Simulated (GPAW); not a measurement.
# Angle-resolved view of monolayer T-TaS2, strain -1 %, part 3 of 3

Wanted: the bands by layer, the work function or ionisation potential, and valence spectra of monolayer T-TaS2, strain -1 %. The plain 1×1 cell leaves out the charge-density wave that the real sheet forms. Spin–orbit coupling is left out of the bands unless a step names it.

GPAW 26.7.0; DFT, PBEsol, PAW datasets of GPAW, plane waves, scalar-relativistic.

So far, work function, upper face (eV): step 2 (relaxing the atoms) 4.94.

## 3. Layer-resolved bands, DOS and potential (continued)

Peaks of A(k,E) at the labelled points: for each region the eleven nearest the zero at most, each over 6 % of that point's highest, and the highest may be left out; weight and spread sum the levels within three half widths or 0.3 eV, so near peaks share levels. Peaks of the spectral function, the first 40 of 54 rows:

```
point  weight on  E (eV)  A (1/eV)  weight near the peak  rms spread of levels (eV)
    K      total   -5.38     14.88                     6                      0.069
    K      total   -3.64     15.07                     6                      0.064
    K      total    1.62     15.11                     6                      0.063
    K        top   -5.38     4.501                 1.867                       0.07
    K        top   -3.62      4.71                 2.002                      0.067
    K        top    1.64       2.8                 0.981                      0.049
    K     middle   -5.38     2.632                 0.957                      0.059
    K     middle   -3.64      3.77                 1.217                      0.029
    K     middle    1.62     7.436                 3.124                      0.066
    Γ      total   -6.38       6.4                     2                          0
    Γ      total    -3.8     12.82                     4                          0
    Γ      total   -2.72     6.527                     2                          0
    Γ      total   -0.62     13.07                     4                          0
    Γ      total    0.14     14.59                     6                      0.082
    Γ      total     4.1     13.29                     4                          0
    Γ        top   -6.38     1.604                 0.501                          0
    Γ        top    -3.8     2.553                 0.794                          0
    Γ        top   -2.72     2.037                 0.629                          0
    Γ        top   -0.62     5.105                 1.587                          0
    Γ        top    0.14     1.868                 0.969                      0.086
    Γ        top     0.3     2.183                 0.969                      0.086
    Γ        top     4.1     4.525                 1.363                          0
    Γ     middle   -6.38     2.665                 0.834                          0
    Γ     middle    -3.8     4.987                 1.561                          0
    Γ     middle   -2.72     1.024                 0.304                          0
    Γ     middle   -0.62     0.729                 0.183                          0
    Γ     middle    0.14     7.229                 2.582                      0.063
    Γ     middle     4.1     3.294                 1.025                          0
    M      total    -6.9      6.35                     2                          0
    M      total   -4.94      6.69                     2                          0
    M      total   -4.44     6.799                     2                          0
    M      total   -3.88     6.683                     2                          0
    M      total   -2.84     6.564                     2                          0
    M      total   -1.88     6.616                     2                          0
    M      total    -1.2     6.535                     2                          0
    M      total    2.64     6.599                     2                          0
    M      total    3.24     6.621                     2                          0
    M        top    -6.9     1.795                 0.565                          0
    M        top   -4.94     2.511                 0.761                          0
    M        top   -4.44     1.921                 0.557                          0
```

From the Fermi level. Planar mean, electrostatic potential against z:

z (Å), planar mean, electrostatic potential (eV) and a bar from the least value:
```
      0.0        5.1 ##############################
      0.5        5.1 ##############################
      1.0        5.1 ##############################
      1.5        5.1 ##############################
      2.0        5.1 ##############################
      2.5        5.1 ##############################
      3.0        5.1 ##############################
      3.5        5.1 ##############################
      4.0        5.1 ##############################
      4.5        5.1 ##############################
      5.0        5.0 ##############################
      5.5        5.0 ##############################
      6.0        4.6 #############################
      6.5        2.6 ###########################
      7.0       -5.9 ##################
      7.5      -17.0 #####
      8.0       -7.2 ################
      8.5      -13.0 ##########
      9.0      -21.5 
      9.5      -11.3 ############
     10.0       -7.9 ###############
     10.5      -17.3 #####
     11.0       -4.0 ####################
     11.5        3.1 ############################
     12.0        4.7 ##############################
     12.5        5.0 ##############################
     13.0        5.0 ##############################
     13.5        5.1 ##############################
     14.0        5.1 ##############################
     14.5        5.1 ##############################
     15.0        5.1 ##############################
     15.5        5.1 ##############################
     16.0        5.1 ##############################
     16.5        5.1 ##############################
     17.0        5.1 ##############################
     17.5        5.1 ##############################
```

The DOS has structure finer than the step of the table below, so its rows give means over 1 eV, whole bins alone (the curve runs from -16.1 to 5.05 eV). Peaks (eV: height): -13.2: 5.31, -5.2: 4.16, -4.2: 3.89, -3.9: 6.14, -2.9: 3.42, -2.5: 3.56, 2.5: 2.86.

DOS against E, zero at the Fermi level; means over each step:

```
E (eV)  DOS (states/eV/cell)
   -15                 0.165
   -14                 0.670
   -13                  3.10
   -12                0.0658
   -11                     0
   -10                     0
    -9                     0
    -8                     0
    -7                 0.319
    -6                  1.43
    -5                  2.61
    -4                  3.54
    -3                  2.24
    -2                  1.68
    -1                 0.697
     0                  1.24
     1                  1.43
     2                  1.65
     3                  1.58
     4                  2.23
```

Electrostatic potential energy averaged over the atom's compensation charge by atom:

```
atom  electrostatic potential energy averaged over the atom's compensation charge (eV)
  S1                                                                              -188
 Ta2                                                                               -93
  S3                                                                              -188
```

States with weight above 0.08 nearest the zero at K of the zone, within the window kept, -6.9 to 4.4 eV (levels that the program groups as degenerate share a row):

| E (eV) | weight, total | weight, top | weight, middle | spin |
| --- | --- | --- | --- | --- |
| -5.38 | 2.00 | 0.59 | 0.38 | down |
| -5.38 | 2.00 | 0.59 | 0.38 | up |
| -3.64 | 2.00 | 0.58 | 0.58 | down |
| -3.64 | 2.00 | 0.58 | 0.58 | up |
| -3.51 | 1.00 | 0.42 | 0.03 | down |
| -3.51 | 1.00 | 0.42 | 0.03 | up |
| 1.50 | 1.00 | 0.08 | 0.64 | down |
| 1.50 | 1.00 | 0.08 | 0.64 | up |
| 1.64 | 2.00 | 0.41 | 0.92 | down |
| 1.64 | 2.00 | 0.41 | 0.92 | up |

States with weight above 0.08 nearest the zero at Γ of the zone, within the window kept, -6.9 to 4.4 eV (levels that the program groups as degenerate share a row):

```csv
E (eV),"weight, total","weight, top","weight, middle",spin
-3.80,2.00,0.40,0.78,down
-3.80,2.00,0.40,0.78,up
-2.72,1.00,0.31,0.15,down
-2.72,1.00,0.31,0.15,up
-0.62,2.00,0.79,0.09,down
-0.62,2.00,0.79,0.09,up
0.13,2.00,0.20,1.09,down
0.13,2.00,0.20,1.09,up
0.30,1.00,0.28,0.20,down
0.30,1.00,0.28,0.20,up
```

States with weight above 0.08 nearest the zero at M of the zone, within the window kept, -6.9 to 4.4 eV (levels that the program groups as degenerate share a row):

```
E (eV)  weight, total  weight, top  weight, middle  spin
 -2.84           1.00         0.31            0.21  down
 -2.84           1.00         0.31            0.21    up
 -1.88           1.00         0.38            0.08  down
 -1.88           1.00         0.38            0.08    up
 -1.21           1.00         0.24            0.30  down
 -1.21           1.00         0.24            0.30    up
  2.64           1.00         0.02            0.84  down
  2.64           1.00         0.02            0.84    up
  3.23           1.00         0.08            0.66  down
  3.23           1.00         0.08            0.66    up
```

The largest force component on a free atom is 0.059 eV/Å, a little over the usual target of 0.03 eV/Å. The work function differs by 0.13 eV from that of the relaxation's coarser mesh, a measure of the mesh error. The starting moments died away, so the state found is non-magnetic.

## 4. Results

```json
{"work function": "5.06 eV"}
```

**Reading.** The Fermi level of monolayer T-TaS2, strain -1 % lies 5.06 eV below the vacuum. This material forms a charge-density wave below an ordering temperature, which the 1×1 cell can't hold. The k-mesh is coarse for a metal, so the DOS at the Fermi level and fine peaks carry mesh artefacts. The strain counts from the parent's lattice, not from this functional's own. Small or evenly spaced maxima in the DOS and spectra can be ripples of the k-mesh. Spin–orbit coupling is left out, which matters for the heavy atoms here.

Measured cost of the runs behind these results (GPAW, PBEsol, TaS2, 3 atoms, cutoff 420 eV), all on 4 MPI ranks of Arm Neoverse V1, shared host:

| run | k-mesh | wall time |
| --- | --- | --- |
| relaxation | 6×6×1 | 65 s |
| SCF and bands | 12×12×1 | 1.7 min |

[Logs are printed without paths, hosts, clocks, repeated set-up lines and the standing remarks that a program may print on its own settings, such as how far it seeks lower states.]

[Hosts, paths, dates, database ids (printed as entryN), source tags and the programs' standing remarks are cut or masked in the printed files.]

[Maps of the electrostatic potential energy from the unnamed code leave out the sawtooth potential of an applied field or a dipole correction, so their vacuum need not be flat; work functions include it.]
